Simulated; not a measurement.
# KMgF3 (Pm-3m): the gap up the ladder of methods, part 2 of 2

Aim: the gap of KMgF3 (Pm-3m) at several levels of theory on one structure, with the time that each takes.

Density functionals, hybrids and G0W0, plane waves, PAW. Known limits of the many-body steps: finite bands, screening cutoff and k mesh; no spin-orbit coupling in G0W0.

So far. Step 6 (PBE0 on the 4×4×4 mesh): Over mesh and listed points the gap is 10.340 eV, from k = (0.500, 0.500, 0.500) to k = Γ. The least direct gap found is 10.642 eV, at k = Γ. PBE0 against HSE06: 10.340 − 9.576 = +0.764 eV, with the same mesh, files and cutoff, and both edges at the same k points. The program's warnings for this run: stress exchange threshold loose; stress scf threshold loose.

In doubt: masses and optical values from hybrid runs of this build are listed as unsure (steps 9, 10), which bears on the screening that GW takes from such a start.

### Step 8. G0W0@PBE, 4×4×4 mesh, 406 empty bands, screening to 200 eV

G0W0 replaces the xc potential by a self-energy built once from the orbitals of the start. Levels are corrected in the window of bands that the input names, at points of the mesh.

This step: G0W0 on PBE, plane waves, PAW.

input.yaml

```yaml
crystal:
  lattice:
    - [3.9859, 0.0, 0.0]
    - [0.0, 3.9859, 0.0]
    - [0.0, 0.0, 3.9859]
  atoms:
    - { symbol: K, position: [0.5, 0.5, 0.5] }
    - { symbol: Mg, position: [0.0, 0.0, 0.0] }
    - { symbol: F, position: [0.5, 0.0, 0.0] }
    - { symbol: F, position: [0.0, 0.5, 0.0] }
    - { symbol: F, position: [0.0, 0.0, 0.5] }
kpoints:
  mp_grid: { grid: [4, 4, 4] }
hamiltonian:
  xc: pbe
scf:
  occupations: { method: fixed }
gw:
  n_empty_bands: 406
  ecut_chi: 200.0
  qp_bands: [v2, c2]
  qp_kpoints: band_edges
  screening: { model: contour_deformation }
```

Command:

```sh
> dft run input.yaml --threads 3 --pin off --max-ram 64512MiB --backend cuda --events-out ev --progress --plain --runs-dir out --devices 1 --max-vram 24GiB  # rebuilt from the run's record
```

Numbers of over 12 decimals in the logs are rounded to 6 here.

What it wrote:

```text
GPUs: using 1 of 1 available (devices: 1).
[...]
GPU FFT provider: cuFFT
GPU libraries: cuBLAS 13.8.2, cuFFT 12.4.0, cuSOLVER 12.3.4
Crystal: 5 atoms, lattice volume = 63.326 Å³
Basis set: ecut = 420 eV, 1237 PW (Γ)
Bands: 25, of which v1, the nominal top of the filled ones, is band 20 counted from 1 (19 counted from 0)
Symmetry: 48 space group operations
[...]
k-points: 10 of 64
[...]
1    22     13.4336    -5.8799    -3.5550   -11.4581  0.8856    15.4766    15.4569  root
[...]
9    19      2.8518   -32.0690     5.2694   -24.1506  0.8076     0.1417     0.2028  root
     9    20      2.8518   -32.0690     5.2694   -24.1506  0.8076     0.1417     0.2028  root
     9    21     13.3133    -6.2419    -3.6470   -11.9152  0.8864    15.3588    15.3396  root
     9    22     13.3133    -6.2419    -3.6470   -11.9152  0.8864    15.3588    15.3396  root
[key lines of the parts left out:]
SCF converged after 6 iterations
Free energy (F): -5894.699983 eV
Fermi energy:    2.851758 eV
```

Run time: 8.3 s. Hardware: 1 × NVIDIA H100 80GB HBM3 (shared by 3 runs) with 3 threads of AMD EPYC 7R13 (Zen 3), shared host; peak memory 1.4 GiB; 11 s of CPU time.

Numbers from this step:

```yaml
bands_summed: 426
rpa_eps_infinity_on_this_mesh_eigenvalues: 2.007, 2.007, 2.007
plane_waves_in_the_screening_matrix: 437
g0w0_gap_over_the_corrected_points: 11.36 eV
k_of_the_valence_top: -0.5, -0.5, -0.5
k_of_the_conduction_bottom: 0, 0, 0
starting_gap_on_the_mesh: 7.334 eV
z_at_the_valence_top: 0.8076
z_at_the_conduction_bottom: 0.8898
least_direct_g0w0_gap_over_the_corrected_points: 11.69 eV
```

Over all 10 irreducible mesh points the G0W0 gap is 11.356 eV, from k = (-0.500, -0.500, -0.500) to k = Γ. The PBE gap of this run on the mesh is 7.334 eV. The two states that bound the G0W0 gap lie that far apart at the start, so the correction of the gap is 11.356 − 7.334 = +4.022 eV.

### Step 9. G0W0@HSE06, 4×4×4 mesh, 406 empty bands, screening to 200 eV

This step: G0W0 on HSE06, plane waves, PAW.

input.yaml: that of step 8 with these lines changed.

```diff
@@ -14,3 +14,3 @@
 hamiltonian:
-  xc: pbe
+  xc: hse06
 scf:
```

What it wrote:

```text
GPUs: using 1 of 1 available (devices: 1).
[...]
GPU FFT provider: cuFFT
GPU libraries: cuBLAS 13.8.2, cuFFT 12.4.0, cuSOLVER 12.3.4
Crystal: 5 atoms, lattice volume = 63.326 Å³
Basis set: ecut = 420 eV, 1237 PW (Γ)
Bands: 25, of which v1, the nominal top of the filled ones, is band 20 counted from 1 (19 counted from 0)
Symmetry: 48 space group operations
[...]
k-points: 10 of 64
[...]
1    21     11.7516    -7.6116    -3.0534   -11.9267  0.9041    13.0178    13.0133  root
     1    22     14.0843    -5.4571    -3.1952   -10.2338  0.9062    15.6737    15.6658  root
[...]
9    19      1.1408   -32.0771     4.5289   -25.9807  0.8377    -0.4406    -0.4267  root
     9    20      1.1408   -32.0771     4.5289   -25.9807  0.8377    -0.4406    -0.4267  root
     9    21     14.0168    -5.9465    -3.2963   -10.8492  0.9062    15.6313    15.6233  root
     9    22     14.0168    -5.9465    -3.2963   -10.8492  0.9062    15.6313    15.6233  root
[key lines of the parts left out:]
Free energy (F): -5895.558731 eV
Fermi energy:    1.140803 eV
```

Elapsed: 32 s, on 1 × NVIDIA H100 80GB HBM3 (shared by 3 runs) with 3 threads; peak memory 1.6 GiB.

Numbers from this step:

| Item | Value |
| --- | --- |
| bands summed | 426 |
| RPA ε∞ on this mesh (eigenvalues) | 1.830, 1.830, 1.830 |
| plane waves in the screening matrix | 437 |
| G0W0 gap over the corrected points | 12.31 eV |
| k of the valence top | -0.5, -0.5, -0.5 |
| k of the conduction bottom | 0, 0, 0 |
| starting gap on the mesh | 9.576 eV |
| Z at the valence top | 0.8377 |
| Z at the conduction bottom | 0.9083 |
| least direct G0W0 gap over the corrected points | 12.64 eV |

Over all 10 irreducible mesh points the G0W0 gap is 12.315 eV, from k = (-0.500, -0.500, -0.500) to k = Γ. The HSE06 gap of this run on the mesh is 9.576 eV. The two states that bound the G0W0 gap lie that far apart at the start, so the correction of the gap is 12.315 − 9.576 = +2.739 eV. G0W0@HSE06 against G0W0@PBE with 426 bands: 12.315 − 11.356 = +0.959 eV, with the same mesh, files and cutoffs, and both edges at the same k points.

### Step 10. G0W0@PBE0, 4×4×4 mesh, 406 empty bands, screening to 200 eV

This step: G0W0 on PBE0, plane waves, PAW.

input.yaml: that of step 9 with these lines changed.

```diff
@@ -14,3 +14,3 @@
 hamiltonian:
-  xc: hse06
+  xc: pbe0
 scf:
```

What it wrote:

```text
GPUs: using 1 of 1 available (devices: 1).
[...]
GPU FFT provider: cuFFT
GPU libraries: cuBLAS 13.8.2, cuFFT 12.4.0, cuSOLVER 12.3.4
Crystal: 5 atoms, lattice volume = 63.326 Å³
Basis set: ecut = 420 eV, 1237 PW (Γ)
Bands: 25, of which v1, the nominal top of the filled ones, is band 20 counted from 1 (19 counted from 0)
Symmetry: 48 space group operations
[...]
k-points: 10 of 64
[...]
1    21     12.1052    -7.6123    -2.9791   -11.5711  0.9082    13.0874    13.0850  root
     1    22     14.4559    -5.4444    -3.1126    -9.8429  0.9104    15.7464    15.7418  root
[...]
9    19      0.7238   -32.0755     4.3882   -26.3943  0.8442    -0.5777    -0.5692  root
     9    20      0.7238   -32.0755     4.3882   -26.3943  0.8442    -0.5777    -0.5692  root
     9    21     14.3819    -5.9412    -3.2134   -10.4723  0.9103    15.7045    15.6997  root
     9    22     14.3819    -5.9412    -3.2134   -10.4723  0.9103    15.7045    15.6997  root
[key lines of the parts left out:]
Free energy (F): -5896.286600 eV
Fermi energy:    0.723828 eV
```

It took 39 s on 1 × NVIDIA H100 80GB HBM3 (shared by 3 runs) with 3 threads; peak memory 1.6 GiB.

Numbers from this step:

```
bands summed                                    : 426
RPA ε∞ on this mesh (eigenvalues)               : 1.800, 1.800, 1.800
plane waves in the screening matrix             : 437
G0W0 gap over the corrected points              : 12.53 eV
k of the valence top                            : -0.5, -0.5, -0.5
k of the conduction bottom                      : 0, 0, 0
starting gap on the mesh                        : 10.34 eV
Z at the valence top                            : 0.8442
Z at the conduction bottom                      : 0.9121
least direct G0W0 gap over the corrected points : 12.85 eV
```

Over all 10 irreducible mesh points the G0W0 gap is 12.527 eV, from k = (-0.500, -0.500, -0.500) to k = Γ. The PBE0 gap of this run on the mesh is 10.340 eV. The two states that bound the G0W0 gap lie that far apart at the start, so the correction of the gap is 12.527 − 10.340 = +2.187 eV. G0W0@PBE0 against G0W0@HSE06 with 426 bands: 12.527 − 12.315 = +0.212 eV, with the same mesh, files and cutoffs, and both edges at the same k points.

### Step 11. The ladder

Each gap is the least one over the points named; times are wall times on shared hosts, not benchmarks. A G0W0 time includes the run's own self-consistent start. Runs with listed points see these and the mesh alone, so an edge that moves elsewhere is missed. Rows marked * are further runs, not shown as steps, whose inputs differ from the G0W0 step on the same start in the columns given; solver thresholds can differ too. Symmetry makes (0.500, 0.500, 0.500) and (-0.500, -0.500, -0.500) one point.

```tsv
level	mesh	files, cutoff	bands summed, screening	points	gap (eV)	valence top	conduction bottom	least direct gap (eV)	time
LDA	6×6×6	soft_2 PAW, 420 eV	-	mesh and listed points	6.983	(0.500, 0.500, 0.500)	Γ	7.309	4.7 s
PBE	6×6×6	soft_2 PAW, 420 eV	-	mesh and path	7.334	(0.500, 0.500, 0.500)	Γ	7.655	3.2 s
r2SCAN	6×6×6	soft_2 PAW, 500 eV	-	mesh and listed points	8.269	(0.500, 0.500, 0.500)	Γ	8.583	4.5 s
HSE06	4×4×4	soft_2 PAW, 420 eV	-	mesh and listed points	9.576	(0.500, 0.500, 0.500)	Γ	9.880	12 s
PBE0	4×4×4	soft_2 PAW, 420 eV	-	mesh and listed points	10.340	(0.500, 0.500, 0.500)	Γ	10.642	16 s
DDH-PBE0	4×4×4	soft_2 PAW, 420 eV	-	mesh and listed points	13.142	(0.500, 0.500, 0.500)	Γ	13.426	21 s
G0W0@PBE*	4×4×4	soft_2 PAW, 420 eV	163, 100 eV	all 10 irreducible mesh points	11.145	(-0.500, -0.500, -0.500)	Γ	11.476	5.4 s
G0W0@PBE	4×4×4	soft_2 PAW, 420 eV	426, 200 eV	all 10 irreducible mesh points	11.356	(-0.500, -0.500, -0.500)	Γ	11.692	8.3 s
G0W0@HSE06	4×4×4	soft_2 PAW, 420 eV	426, 200 eV	all 10 irreducible mesh points	12.315	(-0.500, -0.500, -0.500)	Γ	12.643	32 s
G0W0@PBE0	4×4×4	soft_2 PAW, 420 eV	426, 200 eV	all 10 irreducible mesh points	12.527	(-0.500, -0.500, -0.500)	Γ	12.853	39 s
```

### Step 12. Outcome

```yaml
lda_over_mesh_and_listed_points: 6.983 eV
pbe_over_mesh_and_path: 7.334 eV
r2scan_over_mesh_and_listed_points: 8.269 eV
hse06_over_mesh_and_listed_points: 9.576 eV
pbe0_over_mesh_and_listed_points: 10.340 eV
ddh_pbe0_over_mesh_and_listed_points: 13.142 eV
g0w0_pbe_426_bands_4x4x4_over_all_10_irreducible_mesh_points: 11.356 eV
g0w0_hse06_over_all_10_irreducible_mesh_points: 12.315 eV
g0w0_pbe0_over_all_10_irreducible_mesh_points: 12.527 eV
known_limits: finite bands, screening cutoff and k mesh; no spin-orbit coupling in G0W0
```

**Reading.** The rows run from 6.983 eV (LDA) to 13.142 eV (DDH-PBE0). They differ in mesh, plane-wave cutoff, bands and screening cutoff of G0W0 and the points over which the gap was sought as well as in level, so only pairs that share these are like for like. PBE against LDA: 7.334 − 6.983 = +0.351 eV, with the same mesh, files and cutoff, and both edges at the same k points. PBE0 against HSE06: 10.340 − 9.576 = +0.764 eV, with the same mesh, files and cutoff, and both edges at the same k points. DDH-PBE0 against PBE0: 13.142 − 10.340 = +2.802 eV, with the same mesh, files and cutoff, and both edges at the same k points. G0W0@HSE06 against G0W0@PBE with 426 bands: 12.315 − 11.356 = +0.959 eV, with the same mesh, files and cutoffs, and both edges at the same k points. G0W0@PBE0 against G0W0@HSE06 with 426 bands: 12.527 − 12.315 = +0.212 eV, with the same mesh, files and cutoffs, and both edges at the same k points. The dielectric-dependent hybrid took 0.477 of exact exchange, against 0.25 in PBE0. G0W0@PBE (426 bands, 4×4×4) moves the gap of its own start on the mesh by 11.356 − 7.334 = +4.022 eV, between the same two levels. Both edges that PBE shows over mesh and path lie at k points where levels were corrected. Levels at other points were not corrected, so a lower G0W0 gap elsewhere in the zone is not ruled out. G0W0@HSE06 moves the gap of its own start on the mesh by 12.315 − 9.576 = +2.739 eV, between the same two levels. Both edges that HSE06 shows over mesh and listed points lie at k points where levels were corrected. Levels at other points were not corrected, so a lower G0W0 gap elsewhere in the zone is not ruled out. G0W0@PBE0 moves the gap of its own start on the mesh by 12.527 − 10.340 = +2.187 eV, between the same two levels. Both edges that PBE0 shows over mesh and listed points lie at k points where levels were corrected. Levels at other points were not corrected, so a lower G0W0 gap elsewhere in the zone is not ruled out. For G0W0@PBE: from 163 bands and 100 eV to 426 bands and 200 eV the gap moves by 11.356 − 11.145 = +0.211 eV; bands and screening cutoff rise together, so their parts are not told apart. Two runs can't test a law of convergence, so the limit is not known. The other G0W0 rows are shown at one basis each (426 bands), so their distance from the limit is not known here. The G0W0 runs are scalar-relativistic. This is the ideal cubic cell; tilts or off-centring, which many perovskites show locally, are not in it. No pair of G0W0 runs that differ in the mesh alone is shown (4×4×4 is a supercell whose nearest images lie 16 Å apart), so the error from the mesh is not known here. G0W0 is shown with one set of atomic data (soft_2 PAW), so the error from the files is not known here.

[Paths, hosts, dates, memory and timing lines, banners, echoed tables and standing remarks are left out of the program output.]

[Logs are printed without paths, hosts, clocks, repeated set-up lines and the standing remarks that a program may print on its own settings, such as how far it seeks lower states.]

[Runs of the session that timed out or met a known fault of the program may be left out.]

[Cells called generated may have been cut or substituted from an entry of the Crystallography Open Database or the Materials Project.]

[Hosts, paths, dates, database ids (printed as entryN), source tags and the programs' standing remarks are cut or masked in the printed files.]

[Where an RPA ε∞ is given, it is that of the G0W0 mesh and is not shown converged in it. Names of k-points follow the symmetry that the program found, which can be lower than the space group named. Band edges on a path are those of the sampled points; other points can move an edge, and change direct to indirect where valleys lie close.]

[Hybrid gaps are those of their k-mesh and are not shown converged in it.]
